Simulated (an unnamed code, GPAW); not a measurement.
**Optical response of a layer of BeI2 (model structure)**

Wanted: the polarisability per area and the absorbance of a BeI2 (model structure) sheet. The cell was made here by substitution or stacking, whether or not such a phase is known. The cell is first relaxed with the unnamed code.

Method: DFT, PBE, plane-wave PAW (GPAW data sets), scalar-relativistic, RPA, optical limit, in GPAW 26.7.0.

### 1. Starting point

The cell holds 3 atoms: 2 I and 1 Be. Cell: a = 3.740 Å, b = 3.740 Å, c = 30.015 Å, α = 90.0°, β = 90.0°, γ = 120.0°. All Mg replaced by Be in a single layer of MgI2. Vacuum lies along c. The height across the vacuum is the one that the program set for its solve, not the one typed.

### 2. Relaxation

Spectra hang on bond lengths, so the cell is first brought to its minimum.

This step: DFT, PBE, plane-wave PAW, default files, scalar-relativistic, relaxation (unnamed code).

File input.yaml:

```yaml
crystal:
  lattice:
    - [3.73983294, 0.0, 0.0]
    - [-1.86991647, 3.23879033, 0.0]
    - [0.0, 0.0, 19.44]
  atoms:
    - { symbol: I, position: [0.0, 0.0, 0.57992526] }
    - { symbol: I, position: [0.66666667, 0.33333333, 0.42007474] }
    - { symbol: Be, position: [0.33333333, 0.66666667, 0.5] }
  periodic: [true, true, false]
kpoints:
  mp_grid: { grid: [7, 7, 1] }
scf:
  occupations: { method: fermi_dirac, width: 0.05 }
hamiltonian:
  xc: pbe
output:
  forces: true
  stress: true
relax:
  f_tol: 0.02
  max_steps: 50
  cell: {}
```

Launch:

```sh
> dft run input.yaml --threads 1 --pin off --max-ram 4096MiB --backend cpu --events-out ev --progress --plain --runs-dir out
```

Numbers of over 12 decimals in the logs are rounded to 6 here.

What it wrote:

```text
Warning: crystal.periodic: the lattice vector that does not repeat stood 0.000° off the slab's normal, 19.440 Å along it as the deck builds it. The run solves the slab on a vector along the normal, 30.015 Å long, with every atom where it was (on the deck's vector they left 16.33 Å outside them, and the widest stretch free of ions among them is 1.55 Å). A fractional position that the run reports is one of the run's ce [...]
crystal.periodic: the lattice vector that does not repeat stood 0.000° off the slab's normal, 19.440 Å along it as the deck builds it. The run solves the slab on a vector along the normal, 30.015 Å long, with every atom where it was (on the deck's vector they left 16.33 Å outside them, and the widest stretch free of ions among them is 1.55 Å). A fractional position that the run reports is one of the run's cell, which [...]
Engine: dft, aarch64-unknown-linux-gnu
Pseudopotentials: kind: paw
Pseudopotential: I, paw, valence charge 17, recommended cutoff 420 eV (normal), I.paw
Pseudopotential: Be, paw, valence charge 2, recommended cutoff 420 eV (normal), Be.paw
Functional definition: PBE
  parameter kappa = 0.804
  parameter beta = 0.066725
  exchange = pbe_x(kappa = kappa, mu = beta*pi^2/3)
  correlation = pbe_c(beta = beta)
Crystal: 3 atoms, lattice volume = 363.558 Å³
Basis set: ecut = 420 eV, 7133 PW (Γ), exchange–correlation on 50×50×432 points (8 copies of the dense FFT grid, shifted against one another)
Bands: 22, of which v1, the nominal top of the filled ones, is band 18 counted from 1 (17 counted from 0)
Symmetry: 12 space group operations
Space group: P-3m1 (ITA 164), of the structure as read, at distance tolerance 7.1e-5 Å
k-points: 8 of 49
Non-local potential: I, projectors of the file, l = 0: 2, l = 1: 2, l = 2: 2, l = 3: 2
Non-local potential: Be, projectors of the file, l = 0: 2, l = 1: 2, l = 2: 1
PAW form: soft (Blöchl's): semilocal exchange-correlation on the pseudo side does not see the compensation charge
PAW one-centre angular grid: I, 590 points (default); XC on 64 Gauss nodes
PAW one-centre angular grid: Be, 110 points (default); XC on 64 Gauss nodes
Initial density: superposition of atomic densities (neutral atoms: chi_scale 0, normalization atom), corrected by the library's trained network
Initial wavefunctions: pseudopotential atomic-orbital guess
Functional: x = pbe(κ = 0.804, μ = 0.219515), c = pbe(β = 0.066725)
SCF iter   1: F=—  HF=-15119.407924 eV  |F-HF|=—  |Δ(HF+E_count)|=         —  Δρ=8.43e-4  dr2=1.27e-2  ethr=1.77e-3  ⟨swp⟩=17.2  Hψ=1561  notcnv=0
preconditioner: auto → none  [insulator: Δε(μ)=2.399 eV  Ē_g=9.715 eV  σ=0.050 eV  W_gap=1.00  n_scr=16 (ndim 8)  ℏωp=7.8 eV  f_vac=0.757  D(μ)=0.00/eV (n_scr^D=0)  ε∞_Penn≈1.6]
SCF iter   2: F=—  HF=-15119.407840 eV  |F-HF|=—  |Δ(HF+E_count)|=   8.38e-5  Δρ=7.73e-4  dr2=1.14e-2  ethr=3.52e-5  ⟨swp⟩=5.0  Hψ=563  notcnv=0
SCF iter   3: F=—  HF=-15119.405519 eV  |F-HF|=—  |Δ(HF+E_count)|=   2.32e-3  Δρ=2.34e-4  dr2=2.53e-4  ethr=3.16e-5  ⟨swp⟩=3.0  Hψ=279  notcnv=0
SCF iter   4: F=—  HF=-15119.406079 eV  |F-HF|=—  |Δ(HF+E_count)|=   5.59e-4  Δρ=8.63e-5  dr2=2.69e-5  ethr=7.02e-7  ⟨swp⟩=4.1  Hψ=439  notcnv=0
SCF iter   5: F=—  HF=-15119.406178 eV  |F-HF|=—  |Δ(HF+E_count)|=   9.97e-5  Δρ=1.61e-5  dr2=8.06e-7  ethr=7.47e-8  ⟨swp⟩=4.1  Hψ=400  notcnv=0
SCF iter   6: F=-15119.406185 eV  HF=-15119.406185 eV  |F-HF|=3.37e-8  |Δ(HF+E_count)|=   6.27e-6  Δρ=3.41e-6  dr2=3.47e-8  ethr=2.78e-10  ⟨swp⟩=8.2  Hψ=866  notcnv=0
SCF 1 converged in 6 iterations: F = -15119.406185 eV  dr2 = 3.47e-8
  greatest PAW one-centre occupation: 0.999 electrons in one spin orbital (limit 2), on the I atom at site 1 (counted from 0), in its partial waves of l = 2
relax step   1: F+E_penalty+E_count = -15119.40618463 eV  Δ(F+E_penalty+E_count) = +0.000e0 eV  max|allowed force component| = 1.827e-1 eV/Å  Δτ_max = 0.0000 Å  P = +2.048 N/m  Ω = 363.558 Å³  fix = [c, alpha, beta]  reactions: c +0.000 N/m  (6 SCF iters, dr2 threshold 1.00e-7 eV, accepted)
Crystal: 3 atoms, lattice volume = 386.578 Å³
Basis set: ecut = 420 eV, 7601 PW (Γ), exchange–correlation on 50×50×432 points (8 copies of the dense FFT grid, shifted against one another)
Initial density: handed on by an earlier stage of this run
Initial wavefunctions: those handed on with the density
iter 1 solved again at ethr=1.12e-4 eV; its pass at ethr=3.10e-3 eV (dr2=4.02e-2 eV) is discarded
SCF iter   1: F=—  HF=-15119.265786 eV  |F-HF|=—  |Δ(HF+E_count)|=         —  Δρ=3.71e-3  dr2=4.19e-2  ethr=1.12e-4  ⟨swp⟩=3.2  Hψ=1504  notcnv=0
preconditioner: auto → none  [insulator: Δε(μ)=2.707 eV  Ē_g=9.857 eV  σ=0.050 eV  W_gap=1.00  n_scr=16 (ndim 8)  ℏωp=7.6 eV  f_vac=0.772  D(μ)=0.00/eV (n_scr^D=0)  ε∞_Penn≈1.6]
SCF iter   2: F=—  HF=-15119.253781 eV  |F-HF|=—  |Δ(HF+E_count)|=   1.20e-2  Δρ=1.48e-3  dr2=5.36e-3  ethr=1.12e-4  ⟨swp⟩=2.9  Hψ=276  notcnv=0
SCF iter   3: F=—  HF=-15119.253451 eV  |F-HF|=—  |Δ(HF+E_count)|=   3.30e-4  Δρ=5.69e-4  dr2=3.19e-3  ethr=1.49e-5  ⟨swp⟩=3.0  Hψ=343  notcnv=0
SCF iter   4: F=—  HF=-15119.252762 eV  |F-HF|=—  |Δ(HF+E_count)|=   6.88e-4  Δρ=2.24e-4  dr2=1.28e-4  ethr=8.86e-6  ⟨swp⟩=3.9  Hψ=352  notcnv=0
SCF iter   5: F=—  HF=-15119.252839 eV  |F-HF|=—  |Δ(HF+E_count)|=   7.70e-5  Δρ=5.41e-5  dr2=7.54e-6  ethr=3.54e-7  ⟨swp⟩=3.6  Hψ=379  notcnv=0
SCF iter   6: F=-15119.252840 eV  HF=-15119.252841 eV  |F-HF|=1.26e-8  |Δ(HF+E_count)|=   1.09e-6  Δρ=7.87e-6  dr2=1.23e-7  ethr=8.33e-10  ⟨swp⟩=6.0  Hψ=917  notcnv=0
SCF 2 converged in 6 iterations: F = -15119.252840 eV  dr2 = 1.23e-7
relax step   2: F+E_penalty+E_count = -15119.25284049 eV  Δ(F+E_penalty+E_count) = +1.533e-1 eV  max|allowed force component| = 1.403e0 eV/Å  Δτ_max = 0.1950 Å  P = +1.419 N/m  Ω = 386.578 Å³  energy of the carried Pulay correction = -6.122e-4 eV  fix = [c, alpha, beta]  (6 SCF iters, dr2 threshold 3.00e-7 eV, rejected (line search))
Crystal: 3 atoms, lattice volume = 374.431 Å³
Basis set: ecut = 420 eV, 7313 PW (Γ), exchange–correlation on 50×50×432 points (8 copies of the dense FFT grid, shifted against one another)
iter 1 solved again at ethr=6.52e-5 eV; its pass at ethr=3.10e-3 eV (dr2=2.35e-2 eV) is discarded
SCF iter   1: F=—  HF=-15119.450169 eV  |F-HF|=—  |Δ(HF+E_count)|=         —  Δρ=2.73e-3  dr2=2.32e-2  ethr=6.52e-5  ⟨swp⟩=3.2  Hψ=1511  notcnv=0
preconditioner: auto → none  [insulator: Δε(μ)=2.608 eV  Ē_g=9.753 eV  σ=0.050 eV  W_gap=1.00  n_scr=16 (ndim 8)  ℏωp=7.7 eV  f_vac=0.759  D(μ)=0.00/eV (n_scr^D=0)  ε∞_Penn≈1.6]
SCF iter   2: F=—  HF=-15119.443869 eV  |F-HF|=—  |Δ(HF+E_count)|=   6.30e-3  Δρ=1.14e-3  dr2=2.64e-3  ethr=6.44e-5  ⟨swp⟩=2.4  Hψ=262  notcnv=0
SCF iter   3: F=—  HF=-15119.443505 eV  |F-HF|=—  |Δ(HF+E_count)|=   3.64e-4  Δρ=3.84e-4  dr2=9.89e-4  ethr=7.33e-6  ⟨swp⟩=3.5  Hψ=358  notcnv=0
SCF iter   4: F=—  HF=-15119.443361 eV  |F-HF|=—  |Δ(HF+E_count)|=   1.44e-4  Δρ=1.57e-4  dr2=2.12e-4  ethr=2.75e-6  ⟨swp⟩=3.5  Hψ=321  notcnv=0
SCF iter   5: F=—  HF=-15119.443323 eV  |F-HF|=—  |Δ(HF+E_count)|=   3.84e-5  Δρ=5.17e-5  dr2=5.42e-6  ethr=5.90e-7  ⟨swp⟩=3.0  Hψ=282  notcnv=0
SCF iter   6: F=—  HF=-15119.443328 eV  |F-HF|=—  |Δ(HF+E_count)|=   5.62e-6  Δρ=1.65e-5  dr2=4.75e-7  ethr=1.51e-8  ⟨swp⟩=2.9  Hψ=364  notcnv=0
SCF iter   7: F=—  HF=-15119.443373 eV  |F-HF|=—  |Δ(HF+E_count)|=   4.47e-5  Δρ=5.95e-6  dr2=4.64e-8  ethr=1.32e-9  ⟨swp⟩=3.0  Hψ=384  notcnv=0
SCF iter   8: F=—  HF=-15119.443373 eV  |F-HF|=—  |Δ(HF+E_count)|=  3.46e-10  Δρ=7.04e-7  dr2=2.10e-9  ethr=1.29e-10  ⟨swp⟩=3.1  Hψ=395  notcnv=0
SCF iter   9: F=—  HF=-15119.443373 eV  |F-HF|=—  |Δ(HF+E_count)|=  6.89e-10  Δρ=2.25e-7  dr2=1.40e-10  ethr=5.83e-12  ⟨swp⟩=3.9  Hψ=368  notcnv=0
SCF iter  10: F=-15119.443373 eV  HF=-15119.443373 eV  |F-HF|=6.73e-11  |Δ(HF+E_count)|=  7.28e-12  Δρ=2.67e-8  dr2=1.72e-12  ethr=1.00e-12  ⟨swp⟩=9.1  Hψ=995  notcnv=0
SCF 3 converged in 10 iterations: F = -15119.443373 eV  dr2 = 1.72e-12
relax step   3: F+E_penalty+E_count = -15119.44337284 eV  Δ(F+E_penalty+E_count) = -3.719e-2 eV  max|allowed force component| = 1.396e-1 eV/Å  Δτ_max = 0.0488 Å  P = +1.116 N/m  Ω = 374.431 Å³  energy of the carried Pulay correction = -2.939e-4 eV  fix = [c, alpha, beta]  reactions: c +0.000 N/m  (10 SCF iters, accepted)
[...]
relax step   4: F+E_penalty+E_count = -15119.45477587 eV  Δ(F+E_penalty+E_count) = -1.140e-2 eV  max|allowed force component| = 3.942e-2 eV/Å  Δτ_max = 0.0064 Å  P = +0.399 N/m  Ω = 381.113 Å³  energy of the carried Pulay correction = -4.703e-4 eV  fix = [c, alpha, beta]  reactions: c +0.000 N/m  (6 SCF iters, dr2 threshold 3.00e-7 eV, accepted)
[...]
relax step   5: F+E_penalty+E_count = -15119.45645523 eV  Δ(F+E_penalty+E_count) = -1.679e-3 eV  max|allowed force component| = 1.297e-3 eV/Å  Δτ_max = 0.0018 Å  P = +0.023 N/m  Ω = 385.054 Å³  energy of the carried Pulay correction = -5.728e-4 eV  fix = [c, alpha, beta]  reactions: c +0.000 N/m  (5 SCF iters, dr2 threshold 2.32e-7 eV, accepted)
Basis set: ecut = 420 eV, 7553 PW (Γ), exchange–correlation on 54×54×432 points (8 copies of the dense FFT grid, shifted against one another)
Initial wavefunctions: pseudopotential atomic-orbital guess (no wavefunctions were taken with the density)
iter 1 solved again at ethr=1.63e-6 eV; its pass at ethr=3.10e-3 eV (dr2=5.86e-4 eV) is discarded
SCF iter   1: F=—  HF=-15119.437597 eV  |F-HF|=—  |Δ(HF+E_count)|=         —  Δρ=4.03e-4  dr2=1.96e-5  ethr=1.63e-6  ⟨swp⟩=4.9  Hψ=2114  notcnv=0
preconditioner: auto → none  [insulator: Δε(μ)=2.590 eV  Ē_g=9.570 eV  σ=0.050 eV  W_gap=1.00  n_scr=16 (ndim 8)  ℏωp=7.6 eV  f_vac=0.760  D(μ)=0.00/eV (n_scr^D=0)  ε∞_Penn≈1.6]
SCF iter   2: F=—  HF=-15119.449890 eV  |F-HF|=—  |Δ(HF+E_count)|=   1.23e-2  Δρ=2.02e-4  dr2=7.58e-6  ethr=5.43e-8  ⟨swp⟩=4.0  Hψ=343  notcnv=0
SCF iter   3: F=—  HF=-15119.454858 eV  |F-HF|=—  |Δ(HF+E_count)|=   4.97e-3  Δρ=9.50e-5  dr2=4.38e-6  ethr=2.11e-8  ⟨swp⟩=4.2  Hψ=383  notcnv=0
SCF iter   4: F=—  HF=-15119.456414 eV  |F-HF|=—  |Δ(HF+E_count)|=   1.56e-3  Δρ=4.04e-5  dr2=5.88e-7  ethr=1.22e-8  ⟨swp⟩=3.5  Hψ=328  notcnv=0
SCF iter   5: F=—  HF=-15119.456925 eV  |F-HF|=—  |Δ(HF+E_count)|=   5.11e-4  Δρ=1.05e-5  dr2=2.10e-8  ethr=1.63e-9  ⟨swp⟩=3.0  Hψ=263  notcnv=0
SCF iter   6: F=—  HF=-15119.456984 eV  |F-HF|=—  |Δ(HF+E_count)|=   5.88e-5  Δρ=2.07e-6  dr2=1.55e-9  ethr=5.84e-11  ⟨swp⟩=4.6  Hψ=400  notcnv=0
SCF iter   7: F=—  HF=-15119.456990 eV  |F-HF|=—  |Δ(HF+E_count)|=   5.56e-6  Δρ=2.92e-7  dr2=1.71e-10  ethr=4.31e-12  ⟨swp⟩=3.9  Hψ=327  notcnv=0
SCF iter   8: F=-15119.456990 eV  HF=-15119.456990 eV  |F-HF|=1.83e-9  |Δ(HF+E_count)|=   2.93e-7  Δρ=2.31e-8  dr2=3.55e-12  ethr=1.00e-12  ⟨swp⟩=7.9  Hψ=1075  notcnv=0
SCF 6 converged in 8 iterations: F = -15119.456990 eV  dr2 = 3.55e-12
relax step   6: F+E_penalty+E_count = -15119.45698985 eV  Δ(F+E_penalty+E_count) = -5.346e-4 eV  max|allowed force component| = 1.339e-3 eV/Å  Δτ_max = 0.0000 Å  P = +0.021 N/m  Ω = 385.054 Å³  fix = [c, alpha, beta]  reactions: c +0.000 N/m  stress off target by 2.11e-2 N/m on what of the cell is left free  SCF on the basis re-selected at this cell (its energy is not comparable with the rows above)  (8 SCF iters)
basis re-selected at this cell: Δ(F+E_penalty+E_count) = -5.346e-4 eV, ΔP = -0.002 N/m vs the last step (what re-selecting the basis moved, of the pressure what is left beyond the Pulay correction that the steps carried, after the strain that the cell walked since its last selection, with what the two solves' SCF thresholds leave and, on support functions, any second-order correction that the steps lacked; it is no measure of the basis error at this ecutwfc). The dense FFT grid was sized anew with the basis: this SCF ran on 27×27×216 points, the steps before it on 25×25×216, so part of this shift can come from that change (see relax.cell in the input reference). [rest of the remark cut]
SCF converged after 8 iterations
Free energy (F): -15119.456990 eV
Harris-Foulkes:  -15119.456990 eV  (|F-HF|=1.83e-9)
Internal energy: -15119.456990 eV  (E = F + TS)
E sigma→0 (E₀):  -15119.456990 eV
Fermi energy:    -4.535060 eV
--- Per-component energies (eV) ---
  E_band       = -1167.963704
  E_kinetic    = 394.883694
  E_local      = -55989.561753  (includes V_loc(G=0)·N_el)
  E_nonlocal   = -177.806123
  E_hartree    = 27857.383634
  E_xc         = -274.390767
  E_vxc        = -276.126059  (∫ρ·V_xc dr)
  E_paw        = -9691.660914  (= ΣΔE_a)
  E_vpaw       = -834.121066  (= ΣTr[D̂ρ^β])
  E_aug_tail   = -0.000002  (compensation charges beyond the density's cutoff)
  E_ewald      = 22761.695241
  E_smearing   = -0.000000  (= −TS)
  E_closure    = -0.000000  (closes the sum)
  Σ components = -15119.456990   (vs F -15119.456990, Δ=0.00e0)
--- Forces (eV/Å), atoms counted from 1 ---
  atom   1  I     -0.00000000     0.00000000    -0.00133913
  atom   2  I     -0.00000000    -0.00000000     0.00133913
  atom   3  Be     0.00000000     0.00000000     0.00000000
  max |Σ_I F_I| component: 1.16e-17 eV/Å
--- 2D stress c σ (N/m, compression-positive) ---
        0.021095       0.000000       0.000000
       -0.000000       0.021095      -0.000000
        0.000000      -0.000000       0.000000
  P = ½ c Tr σ = 0.0211 N/m
--- Relaxed structure (5 steps of the walk, 4 accepted, 1 SCFs on fresh bases) ---
  F+E_penalty+E_count = -15119.45698985 eV   max|allowed force component| = 1.339e-3 eV/Å   (the final SCF, on the basis selected at the relaxed cell)
  cell:  # Å, volume = 385.0541 Å³
    - [3.848810, 0.0, 0]
    - [-1.924405, 3.333167, 0]
    - [0, 0, 30.0149882176]
  atoms:
    - { symbol: I, position: [0, 0, 0.374251] }
    - { symbol: I, position: [0.666667, 0.333333, 0.273425] }
    - { symbol: Be, position: [0.333333, 0.666667, 0.323838] }
```

It took 21 s on 1 thread of Arm Neoverse V2, shared host; peak memory 0.51 GiB.

With the open boundary the program solves in a cell lengthened to 30.0 Å along the normal; volumes below are of that cell.

Step by step:

```
step  energy less that of the first step (eV)  largest force component (eV/Å)  volume (Å³)
   1                                   0.0000                          0.1827       363.56
   2                                   0.1533                          1.4025       386.58
   3                                  -0.0372                          0.1396       374.43
   4                                  -0.0486                          0.0394       381.11
   5                                  -0.0503                          0.0013       385.05
  6*                                  -0.0508                          0.0013       385.05
```

Relaxation steps marked * repeat the geometry before them on a plane-wave basis chosen anew for their cell, so energy and pressure can jump there. Relaxation step 2 was tried and not accepted.

The run keeps the 12 symmetry operations that it works with, so distortions that break them were not tested.

```
cell as run  before  after  change
      a (Å)   3.740  3.849  +2.9 %
      b (Å)   3.740  3.849  +2.9 %
```

The atoms that moved most (Å, along periodic axes as changes of fractional coordinates times the final cell, across vacuum about the mean position):

| atom | dx | dy | dz | length |
| --- | --- | --- | --- | --- |
| I1 | 0.000 | 0.000 | -0.041 | 0.041 |
| I2 | 0.000 | 0.000 | 0.041 | 0.041 |

Final coordinates:

```
I Be
1.0
     3.84881    0.00000    0.00000
    -1.92441    3.33317    0.00000
     0.00000    0.00000   30.01499
I Be
2 1
Direct
  0.00000 0.00000 0.37425
  0.66667 0.33333 0.27343
  0.33333 0.66667 0.32384
```

The relaxation ends with a largest force component of 0.0013 eV/Å.

(Part 1 of 2 ends here.)

[Machine, clock and banner lines and Python warnings are left out of the logs.]

[Logs are printed without paths, hosts, clocks, repeated set-up lines and the standing remarks that a program may print on its own settings, such as how far it seeks lower states.]

[Hosts, paths, dates, database ids (printed as entryN), source tags and the programs' standing remarks are cut or masked in the printed files.]
